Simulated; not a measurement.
# Ba2CeSnO6 (Fm-3m): G0W0 on DFT+U starts

How do the start's gap and the G0W0 gap of Ba2CeSnO6 (Fm-3m) follow the U on Ce f?

Program: an electronic-structure code. Level of theory: G0W0 on a series of starts, plane waves, PAW. Results are calculated unless marked as measured.

In doubt: one-shot GW on d or f shells is unsure, so the values of those runs are not to be relied on.

## Step 1: The starting structure

Symmetry: Fm-3m, No. 225, cubic system. The conventional cell has a = 8.659 Å, b = 8.659 Å, c = 8.659 Å, α = 90.00°, β = 90.00°, γ = 90.00°. Ba has 12 O at 3.06 Å nearest. Nearest to Ce lie 6 O at 2.23 Å. Nearest to Sn lie 6 O at 2.10 Å. O has 1 Sn at 2.10 Å and 1 Ce at 2.23 Å and 4 Ba at 3.06 Å nearest. Farther neighbours and most contacts between anions are not listed.

The cell and positions are those that the Materials Project relaxed with its own functionals (PBE, PBE+U or r2SCAN), kept fixed. Spin-orbit coupling is left out unless a step names it.

## Step 2: Start PBE

Now the one-shot GW correction: screening in the RPA, then the self-energy of the levels asked for. This step takes PAW set soft_1 files.

This step: G0W0 on PBE, plane waves, PAW; PAW set soft_1.

input.yaml reads:

```yaml
crystal:
  lattice:
    - [0.0, 4.32948904, 4.32948904]
    - [4.32948904, 0.0, 4.32948904]
    - [4.32948904, 4.32948904, 0.0]
  atoms:
    - { symbol: Ba, position: [0.25, 0.25, 0.25] }
    - { symbol: Ba, position: [0.75, 0.75, 0.75] }
    - { symbol: Ce, position: [0.0, 0.0, 0.0] }
    - { symbol: Sn, position: [0.5, 0.5, 0.5] }
    - { symbol: O, position: [0.74212518, 0.25787482, 0.25787482] }
    - { symbol: O, position: [0.25787482, 0.74212518, 0.74212518] }
    - { symbol: O, position: [0.25787482, 0.74212518, 0.25787482] }
    - { symbol: O, position: [0.74212518, 0.25787482, 0.74212518] }
    - { symbol: O, position: [0.25787482, 0.25787482, 0.74212518] }
    - { symbol: O, position: [0.74212518, 0.74212518, 0.25787482] }
kpoints:
  mp_grid: { grid: [2, 2, 2] }
hamiltonian:
  xc: pbe
  pseudopotentials: { kind: paw, paw: { folder: soft_1 } }
scf:
  occupations: { method: fixed }
gw:
  n_empty_bands: 677
  ecut_chi: 150.0
  qp_bands: [v3, c3]
  qp_kpoints: band_edges
  screening: { model: contour_deformation }
```

Started as:

```
dft run input.yaml --threads 2 --pin off --max-ram 92160MiB --backend cuda --events-out ev --progress --plain --runs-dir out --devices 1 --max-vram 13GiB
```

Numbers of over 12 decimals in the logs are rounded to 6 here.

The program printed:

```text
GPUs: using 1 of 1 available (devices: 1).
Engine: dft, x86_64-unknown-linux-gnu
Pseudopotentials: kind: paw
Pseudopotential: Ba, paw, valence charge 10, recommended cutoff 420 eV (normal), soft_1/Ba.paw
Pseudopotential: Ce, paw, valence charge 12, recommended cutoff 420 eV (normal), soft_1/Ce.paw
Pseudopotential: Sn, paw, valence charge 14, recommended cutoff 420 eV (normal), soft_1/Sn.paw
Pseudopotential: O, paw, valence charge 6, recommended cutoff 420 eV (normal), soft_1/O.paw
Functional definition: PBE
  parameter kappa = 0.804
  parameter beta = 0.066725
  exchange = pbe_x(kappa = kappa, mu = beta*pi^2/3)
  correlation = pbe_c(beta = beta)
device memory: the entry about to start is reckoned to put 2.5 GiB on a device that reports 36.2 GiB free (of which the cap on the GPU budget leaves the run 13.0 GiB)
GPU FFT provider: cuFFT
GPU libraries: cuBLAS 13.8.2, cuFFT 12.4.0, cuSOLVER 12.3.4
Crystal: 10 atoms, lattice volume = 162.308 Å³
Basis set: ecut = 420 eV, 3143 PW (Γ)
Bands: 51, of which v1, the nominal top of the filled ones, is band 41 counted from 1 (40 counted from 0)
Symmetry: 48 space group operations
Space group: Fm-3m (ITA 225), of the structure as read, at distance tolerance 5.5e-5 Å
k-points: 3 of 8
Non-local potential: Ba, projectors of the file, l = 0: 3, l = 1: 2, l = 2: 2, l = 3: 2
Non-local potential: Ce, projectors of the file, l = 0: 3, l = 1: 2, l = 2: 2, l = 3: 3
Non-local potential: Sn, projectors of the file, l = 0: 2, l = 1: 2, l = 2: 2, l = 3: 1
Non-local potential: O, projectors of the file, l = 0: 2, l = 1: 2, l = 2: 1
PAW form: soft (Blöchl's): semilocal exchange-correlation on the pseudo side does not see the compensation charge
PAW one-centre angular grid: Ba, 194 points (default); XC on 64 Gauss nodes
PAW one-centre angular grid: Ce, 590 points (default); XC on 64 Gauss nodes
PAW one-centre angular grid: Sn, 590 points (default); XC on 64 Gauss nodes
PAW one-centre angular grid: O, 110 points (default); XC on 64 Gauss nodes
Initial density: superposition of atomic densities (chi_scale 0.1, normalization cell, long waves kept (reshape's long-wave potential 0.01 eV rms))
Initial wavefunctions: pseudopotential atomic-orbital guess
GPU buffer pool allocated for 91125 grid points (all kernels)
GPU transforms: local potential and band sums: pruned to the plane-wave sphere, on 45×45×45
Functional: x = pbe(κ = 0.804, μ = 0.219515), c = pbe(β = 0.066725)
SCF iter   1: F=—  HF=-27920.142275 eV  |F-HF|=—  |Δ(HF+E_count)|=         —  Δρ=1.18e-1  dr2=4.62e1  ethr=3.10e-3  ⟨swp⟩=4.0  Hψ=551  notcnv=0  defer=13
preconditioner: auto → Resta (q_TF=auto, 2.435 Å⁻¹)  ε∞=6.3  [insulator: Δε(μ)=0.412 eV  Ē_g=11.062 eV  n_scr=50 (ndim 8)  ℏωp=25.4 eV  f_vac=0.000  ε∞_Penn≈6.3]
SCF iter   2: F=—  HF=-27922.296083 eV  |F-HF|=—  |Δ(HF+E_count)|=    2.15e0  Δρ=1.04e-1  dr2=1.90e1  ethr=3.10e-3  ⟨swp⟩=4.3  Hψ=379  notcnv=0  defer=16
SCF iter   3: F=—  HF=-27917.583626 eV  |F-HF|=—  |Δ(HF+E_count)|=    4.71e0  Δρ=5.49e-2  dr2=5.36e0  ethr=3.10e-3  ⟨swp⟩=3.7  Hψ=406  notcnv=0  defer=12
SCF iter   4: F=—  HF=-27916.818376 eV  |F-HF|=—  |Δ(HF+E_count)|=   7.65e-1  Δρ=5.44e-2  dr2=9.04e0  ethr=3.10e-3  ⟨swp⟩=3.7  Hψ=430  notcnv=0  defer=11
SCF iter   5: F=—  HF=-27916.522843 eV  |F-HF|=—  |Δ(HF+E_count)|=   2.96e-1  Δρ=4.57e-2  dr2=5.75e0  ethr=3.10e-3  ⟨swp⟩=2.0  Hψ=208  notcnv=0  defer=10
SCF iter   6: F=—  HF=-27916.091780 eV  |F-HF|=—  |Δ(HF+E_count)|=   4.31e-1  Δρ=5.96e-3  dr2=6.53e-2  ethr=3.10e-3  ⟨swp⟩=2.7  Hψ=237  notcnv=0  defer=17
SCF iter   7: F=—  HF=-27916.083975 eV  |F-HF|=—  |Δ(HF+E_count)|=   7.81e-3  Δρ=1.34e-3  dr2=4.76e-3  ethr=7.96e-5  ⟨swp⟩=3.0  Hψ=284  notcnv=0  defer=18
SCF iter   8: F=—  HF=-27916.083846 eV  |F-HF|=—  |Δ(HF+E_count)|=   1.29e-4  Δρ=5.10e-4  dr2=7.23e-4  ethr=5.80e-6  ⟨swp⟩=2.0  Hψ=154  notcnv=0  defer=20
[...]
SCF 1 converged in 12 iterations: F = -27916.083818 eV  dr2 = 5.46e-8
[...]
device memory: the entry about to start is reckoned to put 3.1 GiB on a device that reports 42.6 GiB free (of which the cap on the GPU budget leaves the run 13.0 GiB)
NSCF: frozen V_eff on 3 k-points
[...]
device memory: the entry about to start is reckoned to put 4.0 GiB on a device that reports 42.5 GiB free (of which the cap on the GPU budget leaves the run 13.0 GiB)
NSCF: frozen V_eff on 3 k-points
G₀W₀ screening: q 1/3
[... further progress lines ...]
device memory: the entry about to start is reckoned to put 1.1 GiB on a device that reports 39.6 GiB free (of which the cap on the GPU budget leaves the run 13.0 GiB)
NSCF: frozen V_eff on 1 k-points
device memory: the entry about to start is reckoned to put 1.1 GiB on a device that reports 40.3 GiB free (of which the cap on the GPU budget leaves the run 13.0 GiB)
NSCF: frozen V_eff on 1 k-points
SCF converged after 12 iterations
Free energy (F): -27916.083818 eV
Harris-Foulkes:  -27916.083818 eV  (|F-HF|=5.51e-8)
Internal energy: -27916.083818 eV  (E = F + TS)
E sigma→0 (E₀):  -27916.083818 eV
Fermi energy:    8.933514 eV
--- Per-component energies (eV) ---
  E_band       = -97.480692
  E_kinetic    = 1739.522347
  E_local      = -4201.781358  (includes V_loc(G=0)·N_el)
  E_nonlocal   = 743.234125
  E_hartree    = 1718.250641
  E_xc         = -1102.712881
  E_vxc        = -1062.412265  (∫ρ·V_xc dr)
  E_paw        = -21312.535922  (= ΣΔE_a)
  E_vpaw       = -752.550819  (= ΣTr[D̂ρ^β])
  E_aug_tail   = 0.004914  (compensation charges beyond the density's cutoff)
  E_ewald      = -5500.065685
  E_smearing   = -0.000000  (= −TS)
  E_closure    = -0.000000  (closes the sum)
  Σ components = -27916.083818   (vs F -27916.083818, Δ=0.00e0)
--- Band table (eV) ---
  k-point 0: bands = [... 37 lower, 8.1957, 8.9335, 8.9335, 8.9335, 11.1706, 11.4735, 11.4735, 11.4735, ... 6 higher]
  k-point 1: bands = [... 37 lower, 8.3684, 8.4179, 8.7712, 8.7712, 11.1683, 11.4314, 11.4314, 11.4381, ... 6 higher]
  k-point 2: bands = [... 37 lower, 8.2067, 8.3470, 8.3470, 8.8905, 11.1696, 11.4234, 11.4234, 11.4674, ... 6 higher]
--- G₀W₀: contour deformation, 6 samples at zero and on the imaginary axis and 1 off it, 8 q-points, 677 empty bands' worth ---
  eigenvalues of the whole cell's RPA ε∞ on this k-mesh (on a slab, of 1 + 4πα/V) = 4.9037, 4.9037, 4.9037; static W/v taken at q = 0 is 0.203929
  bands read: the sum over 718 bands ends inside a degenerate multiplet in 2 slots, whose members it reads at an even weight; the widest, k=0: bands 717 to 719 (counted from 1) at 2/3 each
  gw.qp_kpoints: band_edges: 3 of 3 stored k-points solved, in 1 pass; an edge of the gap read off the rows below is read off those points alone
  `?` marks the rows in doubt; gw_qp.tsv's column doubts and the gw_qp event give each row's grounds
    ik  band        ε_KS         Σx   Σc(E_QP)       V_xc       Z   E_QP_lin       E_QP  E_QP is
     0    39      8.9335   -25.5914     4.7419   -20.2879  0.7185     8.3651     8.3720  root
     0    40      8.9335   -25.5914     4.7419   -20.2879  0.7185     8.3651     8.3720  root
     0    41      8.9335   -25.5914     4.7419   -20.2879  0.7185     8.3651     8.3720  root
     0    42     11.1706   -22.5320   -12.9375   -37.4500  0.5735    13.4940    13.1511  root ?
     0    43     11.4735   -23.5130   -12.1923   -37.6442  0.5742    13.7410    13.4124  root ?
     0    44     11.4735   -23.5130   -12.1923   -37.6442  0.5742    13.7410    13.4124  root ?
     1    39      8.4179   -25.0049     4.8423   -19.5433  0.7133     7.7891     7.7987  root
     1    40      8.7712   -26.4932     3.8081   -22.3276  0.7268     8.4113     8.4136  root
     1    41      8.7712   -26.4932     3.8081   -22.3276  0.7268     8.4113     8.4136  root
     1    42     11.1683   -22.4726   -12.8943   -37.3455  0.5743    13.4870    13.1469  root ?
     1    43     11.4314   -23.4180   -12.2704   -37.6503  0.5759    13.7227    13.3933  root ?
     1    44     11.4314   -23.4180   -12.2704   -37.6503  0.5759    13.7227    13.3933  root ?
     2    39      8.3470   -25.3253     4.2870   -20.5311  0.7174     7.8338     7.8398  root
     2    40      8.3470   -25.3253     4.2870   -20.5311  0.7174     7.8338     7.8398  root
     2    41      8.8905   -25.4277     4.7121   -20.1456  0.7187     8.3133     8.3204  root
     2    42     11.1696   -22.4764   -12.8951   -37.3496  0.5742    13.4879    13.1477  root ?
     2    43     11.4234   -23.4422   -12.1643   -37.5706  0.5776    13.7140    13.3875  root ?
     2    44     11.4234   -23.4422   -12.1643   -37.5706  0.5776    13.7140    13.3875  root ?
```

Elapsed: 12 s, on 1 × NVIDIA H100 80GB HBM3 (shared by 6 runs) with 2 threads of AMD EPYC 7R13 (Zen 3), shared host; peak memory 1.5 GiB.

In the SCF lines HF is the Harris–Foulkes energy and dr2 the Hartree energy of the density residual, in eV; the loop may stop once dr2 is under the threshold and the program's other checks hold. Hψ counts applications of the Hamiltonian.

This step gave:

- bands summed: 718
- RPA ε∞ on this mesh (eigenvalues): 4.904, 4.904, 4.904
- plane waves in the screening matrix: 645
- q-points in the mesh: 8
- G0W0 gap on the mesh: 4.733 eV
- k of the valence top: 0, 0, -0.5
- k of the conduction bottom: 0, 0, -0.5
- starting gap on the mesh: 2.235 eV
- Z at the valence top: 0.7268
- Z at the conduction bottom: 0.5743
- least direct G0W0 gap on the computed points: 4.733 eV

The gap on the mesh goes from 2.23 eV to 4.73 eV, a correction of +2.50 eV, though a band edge has moved to another state. The program marks an edge row as in doubt.

## Step 3: Start PBE+U(Ce-f,1)

A Hubbard term shifts the chosen shell in the start, and with it the screening and the orbitals.

This step: G0W0 on PBE+U, plane waves, PAW; PAW set soft_1.

Edit input.yaml of step 2 so:

```diff
@@ -20,2 +20,5 @@
   xc: pbe
+  hubbard:
+    projectors: ortho-atomic
+    sites: [{ species: Ce, l: f, u_eff: 1.0 }]
   pseudopotentials: { kind: paw, paw: { folder: soft_1 } }
```

The program printed:

```text
GPUs: using 1 of 1 available (devices: 1).
[...]
GPU FFT provider: cuFFT
GPU libraries: cuBLAS 13.8.2, cuFFT 12.4.0, cuSOLVER 12.3.4
Crystal: 10 atoms, lattice volume = 162.308 Å³
Basis set: ecut = 420 eV, 3143 PW (Γ)
Bands: 51, of which v1, the nominal top of the filled ones, is band 41 counted from 1 (40 counted from 0)
[... 1 set-up line left out ...]
[...]
k-points: 3 of 8
[...]
GPU buffer pool allocated for 91125 grid points (all kernels)
[...]
SCF iter   1: F=—  HF=-27918.955787 eV  |F-HF|=—  |Δ(HF+E_count)|=         —  Δρ=9.04e-2  dr2=2.82e1  ethr=3.10e-3  ⟨swp⟩=4.0  Hψ=548  notcnv=0  defer=13
[...]
SCF iter  11: F=-27915.607283 eV  HF=-27915.607283 eV  |F-HF|=7.85e-9  |Δ(HF+E_count)|=   9.76e-8  Δρ=2.29e-6  dr2=1.37e-8  ethr=1.22e-10  ⟨swp⟩=10.3  Hψ=710  notcnv=0
SCF 1 converged in 11 iterations: F = -27915.607283 eV  dr2 = 1.37e-8
[...]
1    39      8.4343   -25.0129     4.8386   -19.5423  0.7154     7.7928     7.8024  root
     1    40      8.7719   -26.5017     3.8134   -22.3054  0.7285     8.3864     8.3890  root
     1    41      8.7719   -26.5017     3.8134   -22.3054  0.7285     8.3864     8.3890  root
     1    42     11.3274   -22.5790   -12.6245   -37.0144  0.5729    13.3921    13.1382  root ?
     1    43     11.4664   -24.0762   -10.7600   -36.7268  0.5999    13.5912    13.3570  root ?
     1    44     11.5236   -23.4490   -12.1232   -37.3998  0.5743    13.6081    13.3512  root ?
     2    39      8.3617   -25.3209     4.3129   -20.4701  0.7195     7.8172     7.8238  root
     2    40      8.3617   -25.3209     4.3129   -20.4701  0.7195     7.8172     7.8238  root
     2    41      8.9067   -25.4360     4.7100   -20.1442  0.7206     8.3177     8.3250  root
     2    42     11.3289   -22.5840   -12.6264   -37.0207  0.5728    13.3931    13.1392  root ?
     2    43     11.5137   -23.4828   -12.0159   -37.3304  0.5762    13.6000    13.3454  root ?
     2    44     11.5137   -23.4828   -12.0159   -37.3304  0.5762    13.6000    13.3454  root ?
[key lines of the parts left out:]
SCF converged after 11 iterations
Free energy (F): -27915.607283 eV
Fermi energy:    8.949845 eV
```

The job ended after 17 s (1 × NVIDIA H100 80GB HBM3 (shared by 6 runs) with 2 threads; peak memory 1.5 GiB).

This step gave:

* bands summed: 718
* RPA ε∞ on this mesh (eigenvalues): 4.874, 4.874, 4.874
* plane waves in the screening matrix: 645
* q-points in the mesh: 8
* G0W0 gap on the mesh: 4.749 eV
* k of the valence top: 0, 0, -0.5
* k of the conduction bottom: 0, 0, -0.5
* starting gap on the mesh: 2.378 eV
* Z at the valence top: 0.7285
* Z at the conduction bottom: 0.5729
* least direct G0W0 gap on the computed points: 4.749 eV

Against the run with 2×2×2 mesh, 677 empty bands, screening to 150 eV, PAW set soft_1 files on PBE, the gap moves by +0.016 eV, while the start moved by +0.14 eV.

## Step 4: Start PBE+U(Ce-f,2)

Edit input.yaml of step 3 so:

```diff
@@ -22,3 +22,3 @@
     projectors: ortho-atomic
-    sites: [{ species: Ce, l: f, u_eff: 1.0 }]
+    sites: [{ species: Ce, l: f, u_eff: 2.0 }]
   pseudopotentials: { kind: paw, paw: { folder: soft_1 } }
```

The program printed:

```text
GPUs: using 1 of 1 available (devices: 1).
[...]
GPU FFT provider: cuFFT
GPU libraries: cuBLAS 13.8.2, cuFFT 12.4.0, cuSOLVER 12.3.4
Crystal: 10 atoms, lattice volume = 162.308 Å³
Basis set: ecut = 420 eV, 3143 PW (Γ)
Bands: 51, of which v1, the nominal top of the filled ones, is band 41 counted from 1 (40 counted from 0)
[... 1 set-up line left out ...]
[...]
k-points: 3 of 8
[...]
2    40      8.3765   -25.3166     4.3372   -20.4126  0.7216     7.8027     7.8097  root
     2    41      8.9229   -25.4437     4.7079   -20.1427  0.7225     8.3226     8.3298  root
     2    42     11.4852   -22.6953   -12.3777   -36.6974  0.5713    13.3007    13.1097  root ?
     2    43     11.6084   -23.5376   -11.8610   -37.0791  0.5750    13.4898    13.2889  root ?
     2    44     11.6084   -23.5376   -11.8610   -37.0791  0.5750    13.4898    13.2889  root ?
[key lines of the parts left out:]
SCF converged after 11 iterations
Free energy (F): -27915.152381 eV
Fermi energy:    8.966098 eV
```

Elapsed: 11 s, on 1 × NVIDIA H100 80GB HBM3 (shared by 6 runs) with 2 threads; peak memory 1.5 GiB; 13 s of CPU time.

This step gave:

```yaml
bands_summed: 718
rpa_eps_infinity_on_this_mesh_eigenvalues: 4.847, 4.847, 4.847
plane_waves_in_the_screening_matrix: 645
g0w0_gap_on_the_mesh: 4.728 eV
k_of_the_valence_top: 0, 0, 0
k_of_the_conduction_bottom: 0, -0.5, -0.5
starting_gap_on_the_mesh: 2.517 eV
least_direct_g0w0_gap_on_the_computed_points: 4.732 eV
```

Against the run with 2×2×2 mesh, 677 empty bands, screening to 150 eV, PAW set soft_1 files on PBE+U(Ce-f,1), the gap moves by −0.02 eV, while the start moved by +0.14 eV.

## Step 5: Start PBE+U(Ce-f,4)

Edit input.yaml of step 4 so:

```diff
@@ -22,3 +22,3 @@
     projectors: ortho-atomic
-    sites: [{ species: Ce, l: f, u_eff: 2.0 }]
+    sites: [{ species: Ce, l: f, u_eff: 4.0 }]
   pseudopotentials: { kind: paw, paw: { folder: soft_1 } }
```

The program printed:

```text
GPUs: using 1 of 1 available (devices: 1).
[...]
GPU FFT provider: cuFFT
GPU libraries: cuBLAS 13.8.2, cuFFT 12.4.0, cuSOLVER 12.3.4
Crystal: 10 atoms, lattice volume = 162.308 Å³
Basis set: ecut = 420 eV, 3143 PW (Γ)
Bands: 51, of which v1, the nominal top of the filled ones, is band 41 counted from 1 (40 counted from 0)
[... 1 set-up line left out ...]
[...]
k-points: 3 of 8
[...]
2    40      8.4062   -25.3085     4.3810   -20.3085  0.7257     7.7793     7.7872  root
     2    41      8.9547   -25.4572     4.7032   -20.1396  0.7260     8.3330     8.3403  root
     2    42     11.7662   -24.2151   -10.8494   -36.5073  0.5838    13.3400    13.2089  root ?
     2    43     11.7913   -22.9272   -11.9033   -36.0665  0.5691    13.1293    13.0272  root ?
     2    44     11.8036   -23.7837   -11.4134   -36.5660  0.5748    13.2954    13.1725  root ?
[key lines of the parts left out:]
SCF converged after 10 iterations
Free energy (F): -27914.309090 eV
Fermi energy:    8.998071 eV
```

Elapsed: 11 s, on 1 × NVIDIA H100 80GB HBM3 (shared by 6 runs) with 2 threads; peak memory 1.5 GiB.

Numbers from this step:

```
bands summed                                 : 718
RPA ε∞ on this mesh (eigenvalues)            : 4.804, 4.804, 4.804
plane waves in the screening matrix          : 645
G0W0 gap on the mesh                         : 4.634 eV
k of the valence top                         : 0, 0, 0
k of the conduction bottom                   : 0, 0, -0.5
starting gap on the mesh                     : 2.588 eV
least direct G0W0 gap on the computed points : 4.638 eV
```

Against the run with 2×2×2 mesh, 677 empty bands, screening to 150 eV, PAW set soft_1 files on PBE+U(Ce-f,2), the gap moves by −0.09 eV, while the start moved by +0.07 eV.

## Step 6: The series

All with 2×2×2 mesh, 677 empty bands, screening to 150 eV, PAW set soft_1 files. Times are wall times on 1 × NVIDIA H100 80GB HBM3 (shared by 6 runs) with 2 threads of AMD EPYC 7R13 (Zen 3), shared host, good to a factor of about two.

```tsv
U on Ce f (eV)	starting gap (eV)	G0W0 gap (eV)	shift (eV)	mean RPA ε∞	time
0	2.23	4.73	+2.50	4.90	12 s
1	2.38	4.75	+2.37	4.87	17 s
2	2.52	4.73	+2.21	4.85	11 s
4	2.59	4.63	+2.05	4.80	11 s
```

## Step 7: Summary of results

```json
{
 "PBE": "start 2.23 eV, G0W0 4.73 eV",
 "PBE+U(Ce-f,1)": "start 2.38 eV, G0W0 4.75 eV",
 "PBE+U(Ce-f,2)": "start 2.52 eV, G0W0 4.73 eV",
 "PBE+U(Ce-f,4)": "start 2.59 eV, G0W0 4.63 eV",
 "known limits": "not at the basis limit; f levels unsure; no spin polarisation; f levels unsure; no spin-orbit coupling; coarse k mesh"
}
```

In words: From 0 to 4 eV the starting gap changes by +0.35 eV and the G0W0 gap by −0.10 eV, while the mean ε∞ goes from 4.90 to 4.80. The correction stays positive over the whole series, so no start here reproduces itself. Bands and cutoff are finite, so the gap is not at the basis limit. The miss can reach some tenths of an eV and take either sign; the mesh is an error of its own. The 2×2×2 mesh is coarse for this cell (its supercell is 12 Å along the shortest edge). The RPA ε∞ on it, from the PBE start, is 4.90; such meshes misread the long-range screening, most where the gap is narrow. Empty 4f levels lie among the conduction bands. Their place in the start is unsure; it enters the screening, and the edge itself where they lie low. The runs have no spin polarisation. For a closed low-spin shell that is the natural state; where a d or f shell is open it is a constraint, and the gap is then not the crystal's own. The compound holds f electrons or empty f levels, where one-shot G0W0 is unsure. The many-body steps are scalar-relativistic: spin-orbit coupling is not in them. The program marks a band-edge row as in doubt, so the gap is less sure than its digits.

[Paths, hosts, dates, memory and timing lines, banners, echoed tables and standing remarks are left out of the program output.]

[Logs are printed without paths, hosts, clocks, repeated set-up lines and the standing remarks that a program may print on its own settings, such as how far it seeks lower states.]

[Runs of the session that timed out or met a known fault of the program may be left out.]

[Cells called generated may have been cut or substituted from an entry of the Crystallography Open Database or the Materials Project.]

[Hosts, paths, dates, database ids (printed as entryN), source tags and the programs' standing remarks are cut or masked in the printed files.]
